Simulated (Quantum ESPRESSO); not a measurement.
# The (111) face of fcc Sr (6-atom slab): surface electronic structure, part 6 of 8

Wanted: the bands by layer, the work function or ionisation potential, and valence spectra of the (111) face of fcc Sr (6-atom slab).

Quantum ESPRESSO 7.5; DFT, PBE, plane waves, ultrasoft GBRV pseudopotentials, scalar-relativistic (the session's first sound run).

So far, work function, upper face (eV): step 7 (planar potential and vacuum level) 2.58.

## 8. Bands by layer

The bands are solved at chosen points on the fixed potential, and their plane-wave coefficients give each state's share by layer.

bands.in reads:

```
&control
  calculation = 'bands'
  prefix = 'pes'
  outdir = './tmp'
  pseudo_dir = './pp'
  verbosity = 'high'
/
&system
  ibrav = 0
  nat = 6
  ntyp = 1
  ecutwfc = 40.0
  ecutrho = 200.0
  occupations = 'smearing'
  nbnd = 48
  smearing = 'fd'
  degauss = 0.00367
/
&electrons
  conv_thr = 3.6e-08
  mixing_beta = 0.3
  electron_maxstep = 120
  mixing_mode = 'local-TF'
  diago_full_acc = .true.
/
ATOMIC_SPECIES
Sr 87.6200 sr_pbe_v1.uspp.F.UPF
CELL_PARAMETERS angstrom
 4.302532440 0.000000000 0.000000000
 2.151266220 3.726100660 0.000000000
 0.000000000 0.000000000 33.565015060
ATOMIC_POSITIONS crystal
Sr 0.000000000 0.000000000 0.755636140
Sr 0.333333330 0.333333330 0.655598140
Sr 0.666666670 0.666666670 0.552331320
Sr 1.000000000 0.000000000 0.447668680
Sr 0.333333330 0.333333330 0.344401860
Sr 0.666666670 0.666666670 0.244363860
K_POINTS crystal
48
 -0.33333333 0.33333333 0.00000000 1
 -0.36666667 0.31666667 0.00000000 1
 -0.40000000 0.30000000 0.00000000 1
 -0.43333333 0.28333333 0.00000000 1
 -0.46666667 0.26666667 0.00000000 1
 0.50000000 0.25000000 0.00000000 1
 ! [... 40 more points ...]
 -0.36666667 0.26666667 0.00000000 1
 -0.35000000 0.30000000 0.00000000 1
```

Launch:

```
OMP_NUM_THREADS=1 mpirun -n 4 pw.x -nk 4 -in bands.in > bands.out
```

What it wrote:

```text
[banner, memory and clock lines left out]
Program PWSCF v.7.5 starts

          URL

     Atomic positions and unit cell read from directory:
     ./tmp/pes.save/

     Message from routine setup:
     using ibrav=0 with symmetry is DISCOURAGED, use correct ibrav instead

     G-vector sticks info

     bravais-lattice index     =            0
     lattice parameter (alat)  =       8.1306  a.u.
     unit-cell volume          =    3631.3005 (a.u.)^3
     number of atoms/cell      =            6
     number of atomic types    =            1
     number of electrons       =        60.00
     number of Kohn-Sham states=           48
     kinetic-energy cutoff     =      40.0000  Ry
     charge density cutoff     =     200.0000  Ry
     Exchange-correlation= SLA  PW   PBE  PBE
                           (   1   4   3   4   0   0   0)

     celldm(1)=   8.130608  celldm(2)=   0.000000  celldm(3)=   0.000000
     celldm(4)=   0.000000  celldm(5)=   0.000000  celldm(6)=   0.000000

     crystal axes: (cart. coord. in units of alat)
               a(1) = (   1.000000   0.000000   0.000000 )
               a(2) = (   0.500000   0.866025   0.000000 )
               a(3) = (   0.000000   0.000000   7.801223 )

     reciprocal axes: (cart. coord. in units 2 pi/alat)
               b(1) = (  1.000000 -0.577351  0.000000 )
               b(2) = (  0.000000  1.154701  0.000000 )
               b(3) = (  0.000000  0.000000  0.128185 )

     PseudoPot. # 1 for Sr read from file:
     ./pp/sr_pbe_v1.uspp.F.UPF
     Pseudo is Ultrasoft + core correction, Zval = 10.0
     Generated by new atomic code, or converted to UPF format
     Using radial grid of  883 points,  6 beta functions with:
                l(1) =   0
                l(2) =   0
                l(3) =   1
                l(4) =   1
                l(5) =   2
                l(6) =   2
     Q(r) pseudized with  6 coefficients,  rinner =    1.400   1.400   1.400
                                                       1.400   1.400

     atomic species   valence    mass     pseudopotential
     Sr               10.00    87.62000     Sr( 1.00)

     12 Sym. Ops., with inversion, found ( 6 have fractional translation)

                                    s                        frac. trans.

      isym =  1     identity

 cryst.   s( 1) = (     1          0          0      )
                  (     0          1          0      )
                  (     0          0          1      )

 cart.    s( 1) = (  1.0000000  0.0000000  0.0000000 )
                  (  0.0000000  1.0000000  0.0000000 )
                  (  0.0000000  0.0000000  1.0000000 )

      isym =  2     180 deg rotation - cart. axis [1,0,0]

 cryst.   s( 2) = (     1          0          0      )    f =(  0.3333333 )
                  (     1         -1          0      )       (  0.3333333 )
                  (     0          0         -1      )       (  0.0000000 )

 cart.    s( 2) = (  1.0000000  0.0000000  0.0000000 )    f =(  0.5000000 )
                  (  0.0000000 -1.0000000  0.0000000 )       (  0.2886750 )
                  (  0.0000000  0.0000000 -1.0000000 )       (  0.0000000 )

      isym =  3     120 deg rotation - cryst. axis [0,0,1]

 cryst.   s( 3) = (    -1          1          0      )
                  (    -1          0          0      )
                  (     0          0          1      )

 cart.    s( 3) = ( -0.5000000 -0.8660258  0.0000000 )
                  (  0.8660250 -0.5000000  0.0000000 )
                  (  0.0000000  0.0000000  1.0000000 )

      isym =  4     120 deg rotation - cryst. axis [0,0,-1]

 cryst.   s( 4) = (     0         -1          0      )
                  (     1         -1          0      )
                  (     0          0          1      )

 cart.    s( 4) = ( -0.5000000  0.8660258  0.0000000 )
                  ( -0.8660250 -0.5000000  0.0000000 )
                  (  0.0000000  0.0000000  1.0000000 )

      isym =  5     180 deg rotation - cryst. axis [0,1,0]

 cryst.   s( 5) = (     0         -1          0      )    f =(  0.3333333 )
                  (    -1          0          0      )       (  0.3333333 )
                  (     0          0         -1      )       (  0.0000000 )

 cart.    s( 5) = ( -0.5000000 -0.8660258  0.0000000 )    f =(  0.5000000 )
                  ( -0.8660250  0.5000000  0.0000000 )       (  0.2886750 )
                  (  0.0000000  0.0000000 -1.0000000 )       (  0.0000000 )

      isym =  6     180 deg rotation - cryst. axis [1,1,0]

 cryst.   s( 6) = (    -1          1          0      )    f =(  0.3333333 )
                  (     0          1          0      )       (  0.3333333 )
                  (     0          0         -1      )       (  0.0000000 )

 cart.    s( 6) = ( -0.5000000  0.8660258  0.0000000 )    f =(  0.5000000 )
                  (  0.8660250  0.5000000  0.0000000 )       (  0.2886750 )
                  (  0.0000000  0.0000000 -1.0000000 )       (  0.0000000 )

      isym =  7     inversion

 cryst.   s( 7) = (    -1          0          0      )    f =(  0.3333333 )
                  (     0         -1          0      )       (  0.3333333 )
                  (     0          0         -1      )       (  0.0000000 )

 cart.    s( 7) = ( -1.0000000  0.0000000  0.0000000 )    f =(  0.5000000 )
                  (  0.0000000 -1.0000000  0.0000000 )       (  0.2886750 )
                  (  0.0000000  0.0000000 -1.0000000 )       (  0.0000000 )

      isym =  8     inv. 180 deg rotation - cart. axis [1,0,0]

 cryst.   s( 8) = (    -1          0          0      )
                  (    -1          1          0      )
                  (     0          0          1      )

 cart.    s( 8) = ( -1.0000000  0.0000000  0.0000000 )
                  (  0.0000000  1.0000000  0.0000000 )
                  (  0.0000000  0.0000000  1.0000000 )

      isym =  9     inv. 120 deg rotation - cryst. axis [0,0,1]

 cryst.   s( 9) = (     1         -1          0      )    f =(  0.3333333 )
                  (     1          0          0      )       (  0.3333333 )
                  (     0          0         -1      )       (  0.0000000 )

 cart.    s( 9) = (  0.5000000  0.8660258  0.0000000 )    f =(  0.5000000 )
                  ( -0.8660250  0.5000000  0.0000000 )       (  0.2886750 )
                  (  0.0000000  0.0000000 -1.0000000 )       (  0.0000000 )

      isym = 10     inv. 120 deg rotation - cryst. axis [0,0,-1]

 cryst.   s(10) = (     0          1          0      )    f =(  0.3333333 )
                  (    -1          1          0      )       (  0.3333333 )
                  (     0          0         -1      )       (  0.0000000 )

 cart.    s(10) = (  0.5000000 -0.8660258  0.0000000 )    f =(  0.5000000 )
[...]
Smooth grid:   124239 G-vectors     FFT dimensions: (  36,  36, 256)

     Dynamical RAM for                 wfc:      11.36 MB

     Dynamical RAM for     wfc (w. buffer):      11.36 MB

     Dynamical RAM for           str. fact:       2.65 MB

     Dynamical RAM for           local pot:       0.00 MB

     Dynamical RAM for          nlocal pot:      25.56 MB

     Dynamical RAM for                qrad:       1.14 MB

     Dynamical RAM for          rho,v,vnew:      21.30 MB

     Dynamical RAM for           G-vectors:      10.88 MB

     Dynamical RAM for          h,s,v(r/c):       0.42 MB

     Dynamical RAM for          <psi|beta>:       0.08 MB

     Dynamical RAM for                 psi:      22.72 MB

     Dynamical RAM for                hpsi:      22.72 MB

     Dynamical RAM for                spsi:      22.72 MB

     Dynamical RAM for      wfcinit/wfcrot:      22.78 MB

     Dynamical RAM for           addusdens:     129.14 MB

     Check: negative core charge=   -0.000001

     The potential is recalculated from file :
     ./tmp/pes.save/charge-density

     negative rho (up, down):  4.000E-01 0.000E+00
     Starting wfcs are   78 randomized atomic wfcs

     Band Structure Calculation
     Davidson diagonalization with overlap

     Computing kpt #:     1  of    12 on this pool

     Computing kpt #:     2  of    12 on this pool

     Computing kpt #:     3  of    12 on this pool

     Computing kpt #:     4  of    12 on this pool

     Computing kpt #:     5  of    12 on this pool

     Computing kpt #:     6  of    12 on this pool

     Computing kpt #:     7  of    12 on this pool

     Computing kpt #:     8  of    12 on this pool

     Computing kpt #:     9  of    12 on this pool

     Computing kpt #:    10  of    12 on this pool

     Computing kpt #:    11  of    12 on this pool
     c_bands:  1 eigenvalues not converged

     Computing kpt #:    12  of    12 on this pool

     ethr =  6.00E-11,  avg # of iterations = 63.6

     End of band structure calculation

          k =-0.3333 0.5774 0.0000 ( 15480 PWs)   bands (ev):

   -34.6914 -34.6914 -34.3858 -34.3858 -34.3120 -34.3120 -16.7258 -16.7258
   -16.6764 -16.6764 -16.6733 -16.6733 -16.4200 -16.4193 -16.4193 -16.3955
   -16.3713 -16.3713 -16.3226 -16.3226 -16.3117 -16.3117 -16.2986 -16.2967
     2.0192   2.0622   2.0622   2.0856   2.1737   2.1737   2.3435   2.3456
     2.3456   2.5968   2.5968   2.7873   2.9203   3.0804   3.0804   3.2194
     3.2194   3.4391   3.4809   4.7267   4.7267   5.0877   5.1942   5.1942

          k =-0.3667 0.5774 0.0000 ( 15516 PWs)   bands (ev):

   -34.6914 -34.6914 -34.3860 -34.3856 -34.3121 -34.3121 -16.7259 -16.7259
   -16.6815 -16.6815 -16.6675 -16.6675 -16.4253 -16.4210 -16.4136 -16.3935
   -16.3737 -16.3689 -16.3257 -16.3216 -16.3116 -16.3079 -16.2985 -16.2966
     1.8486   1.9400   2.1124   2.1493   2.1690   2.2290   2.2316   2.3873
     2.4245   2.5457   2.6766   2.8103   2.8930   3.0956   3.1058   3.1876
     3.2097   3.4738   3.5119   4.7234   4.7411   5.0573   5.1811   5.2073

          k =-0.4000 0.5774 0.0000 ( 15522 PWs)   bands (ev):

   -34.6916 -34.6916 -34.3863 -34.3855 -34.3122 -34.3122 -16.7262 -16.7262
   -16.6864 -16.6864 -16.6602 -16.6602 -16.4296 -16.4243 -16.4081 -16.3890
   -16.3755 -16.3666 -16.3279 -16.3235 -16.3073 -16.3033 -16.2981 -16.2962
     1.6271   1.7327   1.9554   2.1925   2.2245   2.2546   2.2787   2.3414
[...]
k =-0.4333 0.5774 0.0000 ( 15510 PWs)   bands (ev):

[...]
k =-0.4667 0.5774 0.0000 ( 15524 PWs)   bands (ev):

[...]
k = 0.5000 0.0000 0.0000 ( 15534 PWs)   bands (ev):

[...]
k = 0.4667-0.0000 0.0000 ( 15534 PWs)   bands (ev):

[...]
k = 0.4333 0.0000 0.0000 ( 15524 PWs)   bands (ev):

[...]
k = 0.4000-0.0000 0.0000 ( 15500 PWs)   bands (ev):

[...]
k = 0.3667-0.0000 0.0000 ( 15502 PWs)   bands (ev):

[...]
k = 0.3333 0.0000 0.0000 ( 15516 PWs)   bands (ev):

[...]
k = 0.3000 0.0000 0.0000 ( 15498 PWs)   bands (ev):

[...]
k = 0.2667-0.0000 0.0000 ( 15474 PWs)   bands (ev):

[...]
k = 0.2333 0.0000 0.0000 ( 15484 PWs)   bands (ev):

[...]
k = 0.2000-0.0000 0.0000 ( 15470 PWs)   bands (ev):

[...]
k = 0.1667-0.0000 0.0000 ( 15441 PWs)   bands (ev):

[...]
k = 0.1333 0.0000 0.0000 ( 15469 PWs)   bands (ev):

[...]
k = 0.1000-0.0000 0.0000 ( 15495 PWs)   bands (ev):

[...]
k = 0.0667-0.0000 0.0000 ( 15527 PWs)   bands (ev):

[...]
k = 0.0333 0.0000 0.0000 ( 15529 PWs)   bands (ev):

[...]
k = 0.0000 0.0000 0.0000 ( 15541 PWs)   bands (ev):

[...]
k = 0.0278-0.0160 0.0000 ( 15529 PWs)   bands (ev):

[...]
k = 0.0556-0.0321 0.0000 ( 15521 PWs)   bands (ev):

[...]
k = 0.0833-0.0481 0.0000 ( 15499 PWs)   bands (ev):

[...]
k = 0.1111-0.0642 0.0000 ( 15472 PWs)   bands (ev):

[...]
k = 0.1389-0.0802 0.0000 ( 15468 PWs)   bands (ev):

[...]
k = 0.1667-0.0962 0.0000 ( 15468 PWs)   bands (ev):

[...]
k = 0.1944-0.1123 0.0000 ( 15478 PWs)   bands (ev):

[...]
k = 0.2222-0.1283 0.0000 ( 15490 PWs)   bands (ev):

[...]
k = 0.2500-0.1443 0.0000 ( 15508 PWs)   bands (ev):

[...]
k = 0.2778-0.1604 0.0000 ( 15502 PWs)   bands (ev):

[...]
k = 0.3056-0.1764 0.0000 ( 15530 PWs)   bands (ev):

[...]
k = 0.3333-0.1925 0.0000 ( 15562 PWs)   bands (ev):

[...]
k = 0.3611-0.2085 0.0000 ( 15538 PWs)   bands (ev):

[...]
k = 0.3889-0.2245 0.0000 ( 15524 PWs)   bands (ev):

[...]
k = 0.4167-0.2406 0.0000 ( 15526 PWs)   bands (ev):

[...]
k = 0.4444-0.2566 0.0000 ( 15518 PWs)   bands (ev):

[...]
k = 0.4722-0.2726 0.0000 ( 15522 PWs)   bands (ev):

[...]
k = 0.5000-0.2887 0.0000 ( 15526 PWs)   bands (ev):

[...]
k =-0.4833 0.3175 0.0000 ( 15542 PWs)   bands (ev):

[...]
k =-0.4667 0.3464 0.0000 ( 15542 PWs)   bands (ev):

[...]
k =-0.4500 0.3753 0.0000 ( 15566 PWs)   bands (ev):

[...]
k =-0.4333 0.4041 0.0000 ( 15552 PWs)   bands (ev):

[...]
k =-0.4167 0.4330 0.0000 ( 15522 PWs)   bands (ev):

[...]
k =-0.4000 0.4619 0.0000 ( 15514 PWs)   bands (ev):

[...]
k =-0.3833 0.4907 0.0000 ( 15518 PWs)   bands (ev):

[...]
k =-0.3667 0.5196 0.0000 ( 15514 PWs)   bands (ev):

[...]
2.4552   2.6311   2.6989   2.8454   2.9465   3.0205   3.1187   3.1523
     3.3046   3.5322   3.5740   4.7427   4.7460   5.0367   5.1648   5.1906

          k =-0.3500 0.5485 0.0000 ( 15506 PWs)   bands (ev):

   -34.6914 -34.6914 -34.3860 -34.3856 -34.3121 -34.3121 -16.7259 -16.7259
   -16.6819 -16.6819 -16.6671 -16.6671 -16.4259 -16.4210 -16.4131 -16.3935
   -16.3735 -16.3691 -16.3261 -16.3218 -16.3113 -16.3078 -16.2985 -16.2967
     1.9334   1.9572   2.0113   2.1047   2.1967   2.2062   2.2761   2.3501
     2.4506   2.5733   2.6401   2.8383   2.8905   3.0424   3.1447   3.1939
     3.2139   3.4689   3.5092   4.7306   4.7350   5.0697   5.1744   5.2050

     XML data file, pseudopotentials, collected wavefunctions

                                        0.00s GPU  (     862 calls)
```

Elapsed: 2.3 min, on 4 MPI ranks of Intel Xeon Platinum 8488C (Sapphire Rapids), shared host.

A(k,E), total over k along the path and E. Zero: Fermi level.

Ten even steps from '0' (0.0 eV⁻¹) to '9' (16.2 eV⁻¹), each cell a mean:
```
222233345689998755554444332222
000123223555445532222222321000
122322244311111244221111122321
554334542111111123543222234455
555664322222122222245554455555
765322111111111111112333333357
232111100000000000111122234542
002111111000000011111124432100
000111111111111111111210000000
000011111011111011112000000000
000001111111111111110000000000
000000011111111111100000000000
000000000111111110000000000000
000000000000000000000000000000
000000000000000000000000000000
000000000000000000000000000000
000000000000000000000000000000
000000000000000000000000000000
000000000000000000000000000000
000000000000000000000000000000
000000000000000000000000000000
000000000000000000000000000000
```
Columns: k along the path (Å⁻¹) from 0 to 2.30; rows upwards: E (eV) from -7.7 to 2.55.

A(k,E), top over k along the path and E. Zero: Fermi level.

Values in eV⁻¹, 12 rows by 16 columns, each cell a mean:
```
0.60 0.74 1.34 1.26 1.28 1.99 2.17 2.13 1.60 1.21 1.34 1.42 1.41 1.17 0.66 0.60
1.38 1.04 0.68 1.04 1.18 0.67 0.49 0.54 0.98 1.18 0.76 0.57 0.59 0.73 1.12 1.40
1.64 1.85 1.52 1.00 0.81 0.82 0.83 0.83 0.81 0.86 1.23 1.47 1.54 1.57 1.64 1.58
0.89 0.62 0.47 0.35 0.19 0.14 0.14 0.14 0.14 0.25 0.45 0.62 0.80 0.90 1.00 0.93
0.06 0.30 0.50 0.40 0.31 0.25 0.17 0.20 0.30 0.35 0.44 0.55 0.40 0.28 0.10 0.05
0.02 0.03 0.19 0.47 0.44 0.37 0.40 0.39 0.38 0.48 0.39 0.09 0.03 0.03 0.02 0.02
0.01 0.01 0.02 0.09 0.34 0.49 0.47 0.48 0.44 0.21 0.04 0.02 0.01 0.01 0.01 0.01
0.01 0.01 0.01 0.01 0.03 0.08 0.14 0.11 0.04 0.02 0.01 0.01 0.01 0.01 0.01 0.01
0.00 0.01 0.01 0.01 0.01 0.01 0.01 0.01 0.01 0.01 0.01 0.01 0.01 0.01 0.00 0.00
0.00 0.00 0.00 0.00 0.01 0.01 0.01 0.01 0.01 0.00 0.00 0.00 0.00 0.00 0.00 0.00
0.00 0.00 0.00 0.00 0.00 0.00 0.00 0.00 0.00 0.00 0.00 0.00 0.00 0.00 0.00 0.00
0.00 0.00 0.00 0.00 0.00 0.00 0.00 0.00 0.00 0.00 0.00 0.00 0.00 0.00 0.00 0.00
```
Columns: k along the path (Å⁻¹) from 0 to 2.30; rows upwards: E (eV) from -7.7 to 2.55.

A(k,E), middle over k along the path and E. Zero: Fermi level.

Ten even steps from '0' (0.00 eV⁻¹) to '9' (2.27 eV⁻¹), each cell a mean:
```
112221235789899754443322222111
000012222443334532112222221000
112342345311111244322222222211
555445542111111123554333344455
556664221111111111244544445665
975311111111111111112333333479
332121100000000000111222334543
012211111100000111111134432100
000221011111111111012221000000
000012100011111000122100000000
000001111100000011110000000000
000000011111111111100000000000
000000001111111110000000000000
000000000001110000000000000000
000000000000000000000000000000
000000000000000000000000000000
000000000000000000000000000000
000000000000000000000000000000
000000000000000000000000000000
000000000000000000000000000000
000000000000000000000000000000
000000000000000000000000000000
```
Columns: k along the path (Å⁻¹) from 0 to 2.30; rows upwards: E (eV) from -7.7 to 2.55.

Peaks of A(k,E) at the labelled points: for each region the eleven nearest the zero at most, each over 6 % of that point's highest, and the highest may be left out; weight and spread sum the levels within three half widths or 0.3 eV, so near peaks share levels. Peaks of the spectral function, the first 40 of 74 rows:

| point | weight on | E (eV) | A (1/eV) | weight near the peak | rms spread of levels (eV) |
| --- | --- | --- | --- | --- | --- |
| K | total | -0.16 | 16.73 | 9 | 0.127 |
| K | total | 0.08 | 14.01 | 10 | 0.192 |
| K | total | 0.34 | 9.928 | 6 | 0.17 |
| K | total | 0.54 | 7.739 | 6 | 0.201 |
| K | total | 0.84 | 10.92 | 5 | 0.111 |
| K | total | 0.94 | 10.62 | 7 | 0.186 |
| K | total | 1.2 | 8.011 | 4 | 0.121 |
| K | total | 2.48 | 7.036 | 2 | 0 |
| K | top | -0.16 | 2.273 | 1.221 | 0.126 |
| K | top | 0.08 | 1.973 | 1.299 | 0.183 |
| K | top | 0.34 | 1.347 | 0.875 | 0.187 |
| K | top | 0.96 | 2.912 | 1.904 | 0.184 |
| K | top | 1.2 | 2.791 | 1.411 | 0.121 |
| K | top | 2.48 | 1.955 | 0.584 | 0 |
| K | middle | -0.18 | 2.505 | 1.682 | 0.142 |
| K | middle | 0.1 | 3.36 | 1.592 | 0.152 |
| K | middle | 0.82 | 2.202 | 0.994 | 0.123 |
| K | middle | 2.48 | 0.546 | 0.126 | 0 |
| Γ | total | -3.36 | 4.024 | 2 | 0.108 |
| Γ | total | -2.96 | 3.631 | 1 | 0 |
| Γ | total | -2.44 | 3.508 | 1 | 0 |
| Γ | total | -1.84 | 3.474 | 1 | 0 |
| Γ | total | -1.34 | 3.434 | 1 | 0 |
| Γ | total | 0.1 | 4.391 | 2 | 0.085 |
| Γ | total | 0.26 | 4.621 | 3 | 0.182 |
| Γ | total | 0.52 | 4.077 | 2 | 0.136 |
| Γ | total | 0.96 | 3.854 | 1 | 0 |
| Γ | total | 1.42 | 4.083 | 1 | 0 |
| Γ | total | 2.3 | 22.66 | 12 | 0.105 |
| Γ | top | -3.36 | 0.72 | 0.266 | 0.097 |
| Γ | top | -2.96 | 0.868 | 0.248 | 0 |
| Γ | top | -2.44 | 0.799 | 0.231 | 0 |
| Γ | top | -1.84 | 0.638 | 0.185 | 0 |
| Γ | top | -1.34 | 0.366 | 0.099 | 0 |
| Γ | top | 0.26 | 1.421 | 0.806 | 0.169 |
| Γ | top | 0.52 | 0.982 | 0.582 | 0.133 |
| Γ | top | 0.96 | 0.754 | 0.192 | 0 |
| Γ | top | 1.42 | 0.746 | 0.18 | 0 |
| Γ | top | 2.16 | 4.738 | 2.182 | 0.114 |
| Γ | middle | -3.58 | 0.812 | 0.26 | 0.051 |

States with weight above 0.08 nearest the zero at K of the zone, within the window kept, -3.6 to 2.6 eV (levels that the program groups as degenerate share a row):

| E (eV) | weight, total | weight, top | weight, middle |
| --- | --- | --- | --- |
| -0.23 | 1.00 | 0.15 | 0.19 |
| -0.19 | 2.00 | 0.14 | 0.44 |
| -0.17 | 1.00 | 0.24 | 0.04 |
| -0.08 | 2.00 | 0.28 | 0.08 |
| 0.09 | 1.00 | 0.15 | 0.50 |
| 0.09 | 2.00 | 0.27 | 0.44 |
| 0.34 | 2.00 | 0.23 | 0.10 |
| 0.54 | 1.00 | 0.23 | 0.09 |
| 0.67 | 1.00 | 0.20 | 0.20 |
| 0.83 | 2.00 | 0.29 | 0.54 |

States with weight above 0.08 nearest the zero at Γ of the zone, within the window kept, -3.6 to 2.6 eV (levels that the program groups as degenerate share a row):

| E (eV) | weight, total | weight, top | weight, middle |
| --- | --- | --- | --- |
| -1.85 | 1.00 | 0.18 | 0.15 |
| -1.34 | 1.00 | 0.10 | 0.18 |
| 0.09 | 1.00 | 0.22 | 0.14 |
| 0.26 | 1.00 | 0.35 | 0.05 |
| 0.53 | 1.00 | 0.23 | 0.13 |
| 0.95 | 1.00 | 0.19 | 0.16 |
| 1.42 | 1.00 | 0.18 | 0.16 |
| 1.92 | 1.00 | 0.15 | 0.08 |
| 2.12 | 2.00 | 0.50 | 0.22 |
| 2.16 | 2.00 | 0.75 | 0.05 |

States with weight above 0.08 nearest the zero at M of the zone, within the window kept, -3.6 to 2.6 eV (levels that the program groups as degenerate share a row):

| E (eV) | weight, total | weight, top | weight, middle |
| --- | --- | --- | --- |
| -0.83 | 1.00 | 0.14 | 0.20 |
| -0.70 | 1.00 | 0.15 | 0.26 |
| -0.65 | 1.00 | 0.27 | 0.02 |
| -0.64 | 1.00 | 0.17 | 0.15 |
| 0.04 | 1.00 | 0.08 | 0.28 |
| 0.13 | 1.00 | 0.20 | 0.07 |
| 0.27 | 1.00 | 0.21 | 0.11 |
| 0.36 | 1.00 | 0.10 | 0.09 |
| 0.37 | 1.00 | 0.01 | 0.39 |
| 0.60 | 2.00 | 0.97 | 0.00 |

[end of part 6 of 8]

[Logs are printed without paths, hosts, clocks, repeated set-up lines and the standing remarks that a program may print on its own settings, such as how far it seeks lower states.]

[Hosts, paths, dates, database ids (printed as entryN), source tags and the programs' standing remarks are cut or masked in the printed files.]

[Maps of the electrostatic potential energy from the unnamed code leave out the sawtooth potential of an applied field or a dipole correction, so their vacuum need not be flat; work functions include it.]
